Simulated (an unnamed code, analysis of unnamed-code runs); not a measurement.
## O_i (6-fold void) in SiO2 (P3_221), charge 0

One charge state (0) of a self-interstitial in SiO2 (P3_221), run in a cell of 72 host atoms with 1 O put in.

Main program and level: unnamed code; plane-wave PAW DFT, PBE; relaxation and single points of a defect supercell.

## 1. The starting structure

The cell holds 73 atoms: 24 Si and 49 O. Cell: a = 10.042 Å, b = 10.042 Å, c = 11.019 Å, α = 90.0°, β = 90.0°, γ = 120.0°. It derives from SiO2 (space group P3_221). Nearest the centre at fractional (0.463, 0.173, 0.405): O73 at 0.00 Å, O9 at 2.14 Å, Si3 at 2.20 Å, O23 at 2.27 Å, O17 at 2.28 Å, O40 at 2.29 Å, O7 at 2.37 Å, O51 at 2.65 Å.

Screening for the image-charge correction: ε∞ = (2.49, 2.49, 2.52), ε0 = (4.63, 4.63, 4.85), from a response run on this crystal (DFPT, PBEsol) at that run's own cell.

The cell's shortest repeat is 10.0 Å.

## 2. Relaxation, PBE

Each atom starts 0.05 Å or so off its site in a random direction. Forces are taken at the zone centre alone.

The input, q0.relax_smeared/input.yaml:

```yaml
crystal:
  lattice:
    - [10.04163817, 0.0, 0.0]
    - [-5.02081909, 8.69631375, 0.0]
    - [0.0, 0.0, 11.01854852]
  atoms:
    - { symbol: Si, position: [0.0, 0.23823734, 0.16666667] }
    - { symbol: Si, position: [0.26176266, 0.26176266, 0.0] }
    - { symbol: Si, position: [0.23823734, 0.0, 0.33333333] }
    - { symbol: O, position: [0.07929005, 0.3720686, 0.26942524] }
    - { symbol: O, position: [0.29277855, 0.42070995, 0.43609191] }
    - { symbol: O, position: [0.1279314, 0.20722145, 0.10275858] }
    - { symbol: O, position: [0.20722145, 0.1279314, 0.39724142] }
    - { symbol: O, position: [0.42070995, 0.29277855, 0.06390809] }
    - { symbol: O, position: [0.3720686, 0.07929005, 0.23057476] }
    - { symbol: Si, position: [0.0, 0.23823734, 0.66666667] }
    - { symbol: Si, position: [0.26176266, 0.26176266, 0.5] }
    - { symbol: Si, position: [0.23823734, 0.0, 0.83333333] }
    - { symbol: O, position: [0.07929005, 0.3720686, 0.76942524] }
    - { symbol: O, position: [0.29277855, 0.42070995, 0.93609191] }
    - { symbol: O, position: [0.1279314, 0.20722145, 0.60275858] }
    - { symbol: O, position: [0.20722145, 0.1279314, 0.89724142] }
    - { symbol: O, position: [0.42070995, 0.29277855, 0.56390809] }
    - { symbol: O, position: [0.3720686, 0.07929005, 0.73057476] }
    - { symbol: Si, position: [0.0, 0.73823734, 0.16666667] }
    - { symbol: Si, position: [0.26176266, 0.76176266, 0.0] }
    - { symbol: Si, position: [0.23823734, 0.5, 0.33333333] }
    - { symbol: O, position: [0.07929005, 0.8720686, 0.26942524] }
    - { symbol: O, position: [0.29277855, 0.92070995, 0.43609191] }
    - { symbol: O, position: [0.1279314, 0.70722145, 0.10275858] }
    - { symbol: O, position: [0.20722145, 0.6279314, 0.39724142] }
    - { symbol: O, position: [0.42070995, 0.79277855, 0.06390809] }
    - { symbol: O, position: [0.3720686, 0.57929005, 0.23057476] }
    - { symbol: Si, position: [0.0, 0.73823734, 0.66666667] }
    - { symbol: Si, position: [0.26176266, 0.76176266, 0.5] }
    - { symbol: Si, position: [0.23823734, 0.5, 0.83333333] }
    - { symbol: O, position: [0.07929005, 0.8720686, 0.76942524] }
    - { symbol: O, position: [0.29277855, 0.92070995, 0.93609191] }
    - { symbol: O, position: [0.1279314, 0.70722145, 0.60275858] }
    - { symbol: O, position: [0.20722145, 0.6279314, 0.89724142] }
    - { symbol: O, position: [0.42070995, 0.79277855, 0.56390809] }
    - { symbol: O, position: [0.3720686, 0.57929005, 0.73057476] }
    - { symbol: Si, position: [0.5, 0.23823734, 0.16666667] }
    - { symbol: Si, position: [0.76176266, 0.26176266, 0.0] }
    - { symbol: Si, position: [0.73823734, 0.0, 0.33333333] }
    - { symbol: O, position: [0.57929005, 0.3720686, 0.26942524] }
    - { symbol: O, position: [0.79277855, 0.42070995, 0.43609191] }
    - { symbol: O, position: [0.6279314, 0.20722145, 0.10275858] }
    - { symbol: O, position: [0.70722145, 0.1279314, 0.39724142] }
    - { symbol: O, position: [0.92070995, 0.29277855, 0.06390809] }
    - { symbol: O, position: [0.8720686, 0.07929005, 0.23057476] }
    - { symbol: Si, position: [0.5, 0.23823734, 0.66666667] }
    - { symbol: Si, position: [0.76176266, 0.26176266, 0.5] }
    - { symbol: Si, position: [0.73823734, 0.0, 0.83333333] }
    - { symbol: O, position: [0.57929005, 0.3720686, 0.76942524] }
    - { symbol: O, position: [0.79277855, 0.42070995, 0.93609191] }
    - { symbol: O, position: [0.6279314, 0.20722145, 0.60275858] }
    - { symbol: O, position: [0.70722145, 0.1279314, 0.89724142] }
    - { symbol: O, position: [0.92070995, 0.29277855, 0.56390809] }
    - { symbol: O, position: [0.8720686, 0.07929005, 0.73057476] }
    - { symbol: Si, position: [0.5, 0.73823734, 0.16666667] }
    - { symbol: Si, position: [0.76176266, 0.76176266, 0.0] }
    - { symbol: Si, position: [0.73823734, 0.5, 0.33333333] }
    - { symbol: O, position: [0.57929005, 0.8720686, 0.26942524] }
    - { symbol: O, position: [0.79277855, 0.92070995, 0.43609191] }
    - { symbol: O, position: [0.6279314, 0.70722145, 0.10275858] }
    - { symbol: O, position: [0.70722145, 0.6279314, 0.39724142] }
    - { symbol: O, position: [0.92070995, 0.79277855, 0.06390809] }
    - { symbol: O, position: [0.8720686, 0.57929005, 0.23057476] }
    - { symbol: Si, position: [0.5, 0.73823734, 0.66666667] }
    - { symbol: Si, position: [0.76176266, 0.76176266, 0.5] }
    - { symbol: Si, position: [0.73823734, 0.5, 0.83333333] }
    - { symbol: O, position: [0.57929005, 0.8720686, 0.76942524] }
    - { symbol: O, position: [0.79277855, 0.92070995, 0.93609191] }
    - { symbol: O, position: [0.6279314, 0.70722145, 0.60275858] }
    - { symbol: O, position: [0.70722145, 0.6279314, 0.89724142] }
    - { symbol: O, position: [0.92070995, 0.79277855, 0.56390809] }
    - { symbol: O, position: [0.8720686, 0.57929005, 0.73057476] }
    - { symbol: O, position: [0.462931, 0.173328, 0.405135] }
  host:
    repeats: [2, 2, 2]
    atoms:
      - { symbol: Si, position: [0.0, 0.47647467, 0.33333333] }
      - { symbol: Si, position: [0.52352533, 0.52352533, 0.0] }
      # ... 7 more atoms of the perfect host
basis:
  ecutwfc: 420
  xc_grid: 2
hamiltonian:
  xc: pbe
  pseudopotentials: { kind: paw, paw: { folder: soft_1 } }
kpoints:
  mp_grid: { grid: [1, 1, 1] }
scf:
  occupations: { method: fermi_dirac, width: 0.01 }
  max_iter: 80
output:
  forces: true
  charged_corrections:
    epsilon: [2.49, 2.49, 2.52]
    static_epsilon: [4.63, 4.63, 4.85]
    defect_position: [0.462931, 0.173328, 0.405135]
relax:
  f_tol: 0.01
  max_steps: 80
  random_displacement: { amplitude: 0.05, seed: 2742 }
checkpoint:
  write: "../q0.relax_smeared.run"
  compress: false
  write_wavefunctions: true
  write_every: 100000
```

The run is started by

```
dft run input.yaml --threads 4 --pin off --max-ram 11304MiB --backend cpu --events-out ev --progress --plain --runs-dir out
```

Numbers of over 12 decimals in the logs are rounded to 6 here.

Log:

```text
[... repeated set-up lines and file paths are left out, and long positions are rounded to six places ...]
Engine: dft, aarch64-unknown-linux-gnu
Pseudopotentials: kind: paw
Pseudopotential: Si, paw, valence charge 4, recommended cutoff 420 eV (normal), soft_1/Si.paw
Pseudopotential: O, paw, valence charge 6, recommended cutoff 420 eV (normal), soft_1/O.paw
Functional definition: PBE
  parameter kappa = 0.804
  parameter beta = 0.066725
  exchange = pbe_x(kappa = kappa, mu = beta*pi^2/3)
  correlation = pbe_c(beta = beta)
Crystal: 73 atoms, lattice volume = 962.197 Å³
Basis set: ecut = 420 eV, 18793 PW (Γ), exchange–correlation on 144×144×150 points (8 copies of the dense FFT grid, shifted against one another)
Bands: 268, of which v1, the nominal top of the filled ones, is band 195 counted from 1 (194 counted from 0)
Symmetry: 1 space group operations
k-points: 1
Non-local potential: Si, projectors of the file, l = 0: 2, l = 1: 2, l = 2: 1
Non-local potential: O, projectors of the file, l = 0: 2, l = 1: 2, l = 2: 1
PAW form: soft (Blöchl's): semilocal exchange-correlation on the pseudo side does not see the compensation charge
PAW one-centre angular grid: Si, 110 points (default); XC on 64 Gauss nodes
PAW one-centre angular grid: O, 110 points (default); XC on 64 Gauss nodes
Initial density: superposition of atomic densities (chi_scale 0.1, normalization cell, long waves kept (reshape's long-wave potential 0.18 eV rms))
Initial wavefunctions: pseudopotential atomic-orbital guess
Functional: x = pbe(κ = 0.804, μ = 0.219515), c = pbe(β = 0.066725)
SCF iter   1: F=—  HF=-43175.856282 eV  |F-HF|=—  |Δ(HF+E_count)|=         —  Δρ=1.32e-1  dr2=1.49e2  ethr=3.10e-3  ⟨swp⟩=6.0  Hψ=1195  notcnv=0  defer=28
preconditioner: auto → Resta (q_TF=auto, 2.347 Å⁻¹)  ε∞=2.8  [insulator: Δε(μ)=0.430 eV  Ē_g=17.675 eV  σ=0.010 eV  W_gap=1.00  n_scr=212 (ndim 8)  ℏωp=23.6 eV  f_vac=0.014  D(μ)=0.00/eV (n_scr^D=0)  ε∞_Penn≈2.8]
SCF iter   2: F=—  HF=-43135.342978 eV  |F-HF|=—  |Δ(HF+E_count)|=    4.05e1  Δρ=4.98e-2  dr2=1.00e1  ethr=3.10e-3  ⟨swp⟩=4.0  Hψ=650  notcnv=0  defer=66
SCF iter   3: F=—  HF=-43135.370746 eV  |F-HF|=—  |Δ(HF+E_count)|=   2.78e-2  Δρ=3.48e-2  dr2=3.48e0  ethr=2.56e-3  ⟨swp⟩=2.0  Hψ=463  notcnv=0  defer=66
SCF iter   4: F=—  HF=-43135.522591 eV  |F-HF|=—  |Δ(HF+E_count)|=   1.52e-1  Δρ=3.06e-2  dr2=3.46e0  ethr=8.92e-4  ⟨swp⟩=3.0  Hψ=470  notcnv=0  defer=66
SCF iter   5: F=—  HF=-43135.057191 eV  |F-HF|=—  |Δ(HF+E_count)|=   4.65e-1  Δρ=2.41e-2  dr2=2.17e0  ethr=8.87e-4  ⟨swp⟩=3.0  Hψ=464  notcnv=0  defer=66
SCF iter   6: F=—  HF=-43134.747292 eV  |F-HF|=—  |Δ(HF+E_count)|=   3.10e-1  Δρ=8.93e-3  dr2=2.16e-1  ethr=5.57e-4  ⟨swp⟩=2.0  Hψ=463  notcnv=0  defer=66
SCF iter   7: F=—  HF=-43134.994607 eV  |F-HF|=—  |Δ(HF+E_count)|=   2.47e-1  Δρ=3.61e-2  dr2=4.19e0  ethr=5.54e-5  ⟨swp⟩=3.0  Hψ=357  notcnv=0  defer=66
SCF iter   8: F=—  HF=-43134.740225 eV  |F-HF|=—  |Δ(HF+E_count)|=   2.54e-1  Δρ=7.60e-3  dr2=2.28e-1  ethr=5.54e-5  ⟨swp⟩=3.0  Hψ=357  notcnv=0  defer=66
SCF iter   9: F=—  HF=-43134.741600 eV  |F-HF|=—  |Δ(HF+E_count)|=   1.38e-3  Δρ=1.22e-2  dr2=4.09e-1  ethr=5.54e-5  ⟨swp⟩=1.0  Hψ=202  notcnv=0  defer=66
SCF iter  10: F=—  HF=-43134.734110 eV  |F-HF|=—  |Δ(HF+E_count)|=   7.49e-3  Δρ=4.76e-3  dr2=6.47e-2  ethr=5.54e-5  ⟨swp⟩=1.0  Hψ=202  notcnv=0  defer=66
SCF iter  11: F=—  HF=-43134.734453 eV  |F-HF|=—  |Δ(HF+E_count)|=   3.43e-4  Δρ=5.15e-3  dr2=7.90e-2  ethr=1.66e-5  ⟨swp⟩=1.0  Hψ=309  notcnv=0  defer=66
SCF iter  12: F=—  HF=-43134.733250 eV  |F-HF|=—  |Δ(HF+E_count)|=   1.20e-3  Δρ=2.49e-3  dr2=2.22e-2  ethr=1.66e-5  ⟨swp⟩=1.0  Hψ=202  notcnv=0  defer=66
SCF iter  13: F=—  HF=-43134.733008 eV  |F-HF|=—  |Δ(HF+E_count)|=   2.42e-4  Δρ=1.38e-3  dr2=5.86e-3  ethr=5.69e-6  ⟨swp⟩=1.0  Hψ=202  notcnv=0  defer=66
SCF iter  14: F=—  HF=-43134.733691 eV  |F-HF|=—  |Δ(HF+E_count)|=   6.82e-4  Δρ=3.49e-3  dr2=4.14e-2  ethr=1.50e-6  ⟨swp⟩=2.0  Hψ=203  notcnv=0  defer=66  recentre
SCF iter  15: F=—  HF=-43134.733312 eV  |F-HF|=—  |Δ(HF+E_count)|=   3.78e-4  Δρ=2.56e-3  dr2=2.31e-2  ethr=1.50e-6  ⟨swp⟩=1.0  Hψ=202  notcnv=0  defer=66
SCF iter  16: F=—  HF=-43134.732907 eV  |F-HF|=—  |Δ(HF+E_count)|=   4.05e-4  Δρ=4.55e-4  dr2=1.15e-3  ethr=1.50e-6  ⟨swp⟩=1.0  Hψ=202  notcnv=0  defer=66
SCF iter  17: F=—  HF=-43134.732176 eV  |F-HF|=—  |Δ(HF+E_count)|=   7.31e-4  Δρ=2.22e-4  dr2=3.72e-4  ethr=2.94e-7  ⟨swp⟩=1.0  Hψ=202  notcnv=0  defer=66
SCF iter  18: F=—  HF=-43134.732174 eV  |F-HF|=—  |Δ(HF+E_count)|=   1.60e-6  Δρ=2.70e-4  dr2=4.55e-4  ethr=9.53e-8  ⟨swp⟩=1.0  Hψ=202  notcnv=0  defer=66
SCF iter  19: F=—  HF=-43134.732169 eV  |F-HF|=—  |Δ(HF+E_count)|=   4.77e-6  Δρ=2.14e-4  dr2=3.58e-4  ethr=9.53e-8  ⟨swp⟩=1.0  Hψ=202  notcnv=0  defer=66
SCF iter  20: F=—  HF=-43134.732166 eV  |F-HF|=—  |Δ(HF+E_count)|=   2.89e-6  Δρ=2.49e-4  dr2=3.14e-4  ethr=9.17e-8  ⟨swp⟩=1.0  Hψ=202  notcnv=0  defer=66
SCF iter  21: F=—  HF=-43134.732172 eV  |F-HF|=—  |Δ(HF+E_count)|=   5.53e-6  Δρ=5.25e-4  dr2=9.61e-4  ethr=8.06e-8  ⟨swp⟩=1.0  Hψ=202  notcnv=0  defer=66  recentre
SCF iter  22: F=—  HF=-43134.732160 eV  |F-HF|=—  |Δ(HF+E_count)|=   1.18e-5  Δρ=2.51e-4  dr2=2.85e-4  ethr=8.06e-8  ⟨swp⟩=1.0  Hψ=202  notcnv=0  defer=66
SCF iter  23: F=—  HF=-43134.732152 eV  |F-HF|=—  |Δ(HF+E_count)|=   8.39e-6  Δρ=1.37e-4  dr2=1.69e-4  ethr=7.30e-8  ⟨swp⟩=1.0  Hψ=202  notcnv=0  defer=66
SCF iter  24: F=—  HF=-43134.732151 eV  |F-HF|=—  |Δ(HF+E_count)|=   9.20e-7  Δρ=1.77e-4  dr2=2.06e-4  ethr=4.34e-8  ⟨swp⟩=1.0  Hψ=202  notcnv=0  defer=66
SCF iter  25: F=—  HF=-43134.732149 eV  |F-HF|=—  |Δ(HF+E_count)|=   1.70e-6  Δρ=1.52e-4  dr2=1.64e-4  ethr=4.34e-8  ⟨swp⟩=1.0  Hψ=202  notcnv=0  defer=66
SCF iter  26: F=—  HF=-43134.732143 eV  |F-HF|=—  |Δ(HF+E_count)|=   6.43e-6  Δρ=1.10e-4  dr2=1.03e-4  ethr=4.21e-8  ⟨swp⟩=1.0  Hψ=202  notcnv=0  defer=66
SCF iter  27: F=—  HF=-43134.732139 eV  |F-HF|=—  |Δ(HF+E_count)|=   3.33e-6  Δρ=9.70e-5  dr2=8.55e-5  ethr=2.65e-8  ⟨swp⟩=1.0  Hψ=202  notcnv=0  defer=66
SCF iter  28: F=—  HF=-43134.732138 eV  |F-HF|=—  |Δ(HF+E_count)|=   1.60e-6  Δρ=8.47e-5  dr2=6.28e-5  ethr=2.19e-8  ⟨swp⟩=1.0  Hψ=202  notcnv=0  defer=66
SCF iter  29: F=—  HF=-43134.732136 eV  |F-HF|=—  |Δ(HF+E_count)|=   1.10e-6  Δρ=5.97e-5  dr2=3.87e-5  ethr=1.61e-8  ⟨swp⟩=1.0  Hψ=202  notcnv=0  defer=66
SCF iter  30: F=—  HF=-43134.732136 eV  |F-HF|=—  |Δ(HF+E_count)|=   6.30e-7  Δρ=7.10e-5  dr2=3.91e-5  ethr=9.91e-9  ⟨swp⟩=1.0  Hψ=202  notcnv=0  defer=66
SCF iter  31: F=—  HF=-43134.732133 eV  |F-HF|=—  |Δ(HF+E_count)|=   2.48e-6  Δρ=6.53e-5  dr2=2.62e-5  ethr=9.91e-9  ⟨swp⟩=2.0  Hψ=203  notcnv=0  defer=66
[...]
relax step   1: F+E_penalty+E_count = -43134.73213143 eV  Δ(F+E_penalty+E_count) = +0.000e0 eV  max|allowed force component| = 4.154e0 eV/Å  Δτ_max = 0.0000 Å  (39 SCF iters, dr2 threshold 2.50e-6 eV, accepted)
[... the SCF cycles and remarks between the steps are left out from here to the last step ...]
relax step   2: F+E_penalty+E_count = -43136.75632290 eV  Δ(F+E_penalty+E_count) = -2.024e0 eV  max|allowed force component| = 2.553e0 eV/Å  Δτ_max = 0.1082 Å  (15 SCF iters, dr2 threshold 1.00e-4 eV, accepted)
relax step   3: F+E_penalty+E_count = -43138.93271340 eV  Δ(F+E_penalty+E_count) = -2.176e0 eV  max|allowed force component| = 2.154e0 eV/Å  Δτ_max = 0.2000 Å  (8 SCF iters, dr2 threshold 1.00e-4 eV, accepted)
relax step   4: F+E_penalty+E_count = -43139.73733781 eV  Δ(F+E_penalty+E_count) = -8.046e-1 eV  max|allowed force component| = 1.430e0 eV/Å  Δτ_max = 0.2000 Å  (6 SCF iters, dr2 threshold 1.00e-4 eV, accepted)
relax step   5: F+E_penalty+E_count = -43139.86715777 eV  Δ(F+E_penalty+E_count) = -1.298e-1 eV  max|allowed force component| = 2.388e0 eV/Å  Δτ_max = 0.1949 Å  (6 SCF iters, dr2 threshold 1.00e-4 eV, accepted)
relax step   6: F+E_penalty+E_count = -43140.10519773 eV  Δ(F+E_penalty+E_count) = -2.380e-1 eV  max|allowed force component| = 1.216e0 eV/Å  Δτ_max = 0.2000 Å  (6 SCF iters, dr2 threshold 1.00e-4 eV, accepted)
relax step   7: F+E_penalty+E_count = -43140.29431833 eV  Δ(F+E_penalty+E_count) = -1.891e-1 eV  max|allowed force component| = 1.077e0 eV/Å  Δτ_max = 0.2000 Å  (6 SCF iters, dr2 threshold 1.00e-4 eV, accepted)
relax step   8: F+E_penalty+E_count = -43140.35759211 eV  Δ(F+E_penalty+E_count) = -6.327e-2 eV  max|allowed force component| = 1.665e0 eV/Å  Δτ_max = 0.1531 Å  (6 SCF iters, dr2 threshold 1.00e-4 eV, accepted)
relax step   9: F+E_penalty+E_count = -43140.58455244 eV  Δ(F+E_penalty+E_count) = -2.270e-1 eV  max|allowed force component| = 1.157e0 eV/Å  Δτ_max = 0.2000 Å  (6 SCF iters, dr2 threshold 1.00e-4 eV, accepted)
relax step  10: F+E_penalty+E_count = -43140.76001662 eV  Δ(F+E_penalty+E_count) = -1.755e-1 eV  max|allowed force component| = 7.539e-1 eV/Å  Δτ_max = 0.2000 Å  (6 SCF iters, dr2 threshold 1.00e-4 eV, accepted)
relax step  11: F+E_penalty+E_count = -43140.89002361 eV  Δ(F+E_penalty+E_count) = -1.300e-1 eV  max|allowed force component| = 4.595e-1 eV/Å  Δτ_max = 0.2000 Å  (6 SCF iters, dr2 threshold 1.00e-4 eV, accepted)
relax step  12: F+E_penalty+E_count = -43140.96708062 eV  Δ(F+E_penalty+E_count) = -7.706e-2 eV  max|allowed force component| = 9.663e-2 eV/Å  Δτ_max = 0.2000 Å  (6 SCF iters, dr2 threshold 7.84e-5 eV, accepted)
relax step  13: F+E_penalty+E_count = -43140.98536269 eV  Δ(F+E_penalty+E_count) = -1.828e-2 eV  max|allowed force component| = 2.653e-2 eV/Å  Δτ_max = 0.0759 Å  (8 SCF iters, dr2 threshold 5.84e-7 eV, accepted)
relax step  14: F+E_penalty+E_count = -43140.98674012 eV  Δ(F+E_penalty+E_count) = -1.377e-3 eV  max|allowed force component| = 3.454e-2 eV/Å  Δτ_max = 0.0247 Å  (8 SCF iters, accepted)
relax step  15: F+E_penalty+E_count = -43140.98672289 eV  Δ(F+E_penalty+E_count) = +1.723e-5 eV  max|allowed force component| = 5.233e-2 eV/Å  Δτ_max = 0.0067 Å  (7 SCF iters, rejected (line search))
SCF iter   1: F=—  HF=-43140.987758 eV  |F-HF|=—  |Δ(HF+E_count)|=         —  Δρ=2.49e-4  dr2=3.90e-4  ethr=9.58e-7  ⟨swp⟩=4.0  Hψ=640  notcnv=0  defer=66
SCF iter   2: F=—  HF=-43140.987647 eV  |F-HF|=—  |Δ(HF+E_count)|=   1.11e-4  Δρ=1.34e-4  dr2=1.17e-4  ethr=9.99e-8  ⟨swp⟩=2.0  Hψ=456  notcnv=0  defer=66
SCF iter   3: F=—  HF=-43140.987658 eV  |F-HF|=—  |Δ(HF+E_count)|=   1.10e-5  Δρ=3.52e-5  dr2=8.04e-6  ethr=2.99e-8  ⟨swp⟩=2.0  Hψ=382  notcnv=0  defer=66
SCF iter   4: F=—  HF=-43140.986932 eV  |F-HF|=—  |Δ(HF+E_count)|=   7.26e-4  Δρ=1.17e-5  dr2=9.07e-7  ethr=2.06e-9  ⟨swp⟩=2.0  Hψ=397  notcnv=0  defer=66
SCF iter   5: F=—  HF=-43140.986932 eV  |F-HF|=—  |Δ(HF+E_count)|=   1.58e-7  Δρ=5.72e-6  dr2=2.66e-7  ethr=2.33e-10  ⟨swp⟩=2.0  Hψ=397  notcnv=0  defer=66
SCF iter   6: F=-43140.986932 eV  HF=-43140.986932 eV  |F-HF|=2.05e-8  |Δ(HF+E_count)|=   1.61e-8  Δρ=2.42e-6  dr2=4.77e-8  ethr=2.56e-11  ⟨swp⟩=5.0  Hψ=955  notcnv=0
SCF 16 converged in 6 iterations: F = -43140.986932 eV  dr2 = 4.77e-8
relax step  16: F+E_penalty+E_count = -43140.98693211 eV  Δ(F+E_penalty+E_count) = -1.920e-4 eV  max|allowed force component| = 6.413e-3 eV/Å  Δτ_max = 0.0032 Å  (6 SCF iters, accepted)
NSCF: frozen V_eff on 1 k-points
the band table was solved once a step of the walk had ended and its energy, with any forces and stress, was formed, with the checks that follow a solve (1348 applications of the Hamiltonian). They found nothing against the state; [...]
SCF converged after 6 iterations
Free energy (F): -43140.986932 eV
Harris-Foulkes:  -43140.986932 eV  (|F-HF|=2.05e-8)
Internal energy: -43140.986932 eV  (E = F + TS)
E sigma→0 (E₀):  -43140.986932 eV
Fermi energy:    5.188076 eV
--- Per-component energies (eV) ---
  E_band       = -1839.560589
  E_kinetic    = 9474.489730
  E_local      = -24564.646289  (includes V_loc(G=0)·N_el)
  E_nonlocal   = 3086.006870
  E_hartree    = 9024.342820
  E_xc         = -4887.251219
  E_vxc        = -5655.476019  (∫ρ·V_xc dr)
  E_paw        = -20303.832895  (= ΣΔE_a)
  E_vpaw       = -2228.660444  (= ΣTr[D̂ρ^β])
  E_aug_tail   = 0.040726  (compensation charges beyond the density's cutoff)
  E_ewald      = -14970.136675
  E_smearing   = -0.000000  (= −TS)
  E_closure    = -0.000000  (closes the sum)
  Σ components = -43140.986932   (vs F -43140.986932, Δ=0.00e0)
--- Forces (eV/Å), atoms counted from 1 ---
  atom   1  Si     0.00001354    -0.00053893     0.00010184
  atom   2  Si    -0.00228918    -0.00016982     0.00023296
  atom   3  Si    -0.00412531    -0.00250574    -0.00006962
  [... 3 atoms left out ...]
  atom   7  O      0.00020378    -0.00058100     0.00026705
  [... 1 atom left out ...]
  atom   9  O     -0.00260890    -0.00641467     0.00399987
  [... 7 atoms left out ...]
  atom  17  O      0.00259900    -0.00035358     0.00152221
  [... 5 atoms left out ...]
  atom  23  O     -0.00259158     0.00423811    -0.00285759
  [... 13 atoms left out ...]
  atom  37  Si     0.00295684     0.00340077    -0.00111395
  [... 2 atoms left out ...]
  atom  40  O      0.00110866     0.00261470     0.00210350
  [... 2 atoms left out ...]
  atom  43  O     -0.00064006    -0.00005524     0.00103416
  [... 7 atoms left out ...]
  atom  51  O      0.00069569     0.00010761    -0.00025224
  [... 21 atoms left out ...]
  atom  73  O      0.00163924     0.00148665    -0.00449679
  max |Σ_I F_I| component: 2.31e-4 eV/Å
--- Band table (eV) ---
  k-point 0: bands = ["-18.5222", "-17.1480", "-16.8124", "-16.7324", [... 260 left out ...] "13.6310", "13.6639", "13.7147", "13.7184"]
--- Relaxed structure (16 steps of the walk, 15 accepted, 0 SCFs on fresh bases) ---
  F+E_penalty+E_count = -43140.98693211 eV   max|allowed force component| = 6.413e-3 eV/Å
  atoms:
    - { symbol: Si, position: [0.010805, 0.243024, 0.168118] }
    - { symbol: Si, position: [0.268769, 0.270410, -0.002994] }
    - { symbol: Si, position: [0.222320, -0.018817, 0.358717] }
    [... 3 atoms left out ...]
    - { symbol: O, position: [0.208804, 0.129020, 0.399925] }
    [... 1 atom left out ...]
    - { symbol: O, position: [0.353027, 0.093654, 0.175324] }
    [... 7 atoms left out ...]
    - { symbol: O, position: [0.422039, 0.295725, 0.567546] }
    [... 5 atoms left out ...]
    - { symbol: O, position: [0.254633, 0.904911, 0.476101] }
    [... 13 atoms left out ...]
    - { symbol: Si, position: [0.512307, 0.259722, 0.149915] }
    [... 2 atoms left out ...]
    - { symbol: O, position: [0.573240, 0.372536, 0.267283] }
    [... 2 atoms left out ...]
    - { symbol: O, position: [0.712385, 0.126129, 0.400888] }
    [... 7 atoms left out ...]
    - { symbol: O, position: [0.625699, 0.205343, 0.604333] }
    [... 21 atoms left out ...]
    - { symbol: O, position: [0.382662, 0.024286, 0.283253] }
```

Wall time 1.9 min (4 threads of Arm Neoverse V1, shared host); peak memory 1.1 GiB; 7.2 min of CPU time.

(Part 1 of 2 ends here.)

[Logs are printed without paths, hosts, clocks, repeated set-up lines and the standing remarks that a program may print on its own settings, such as how far it seeks lower states.]

[Hosts, paths, dates, database ids (printed as entryN), source tags and the programs' standing remarks are cut or masked in the printed files.]

[A defect's name tells the site on which it was built; relaxed atoms can leave that site.]

[For some hosts the program warned that the k-mesh of the response run may be too coarse for force constants and the static dielectric constant; such warnings are not shown here.]
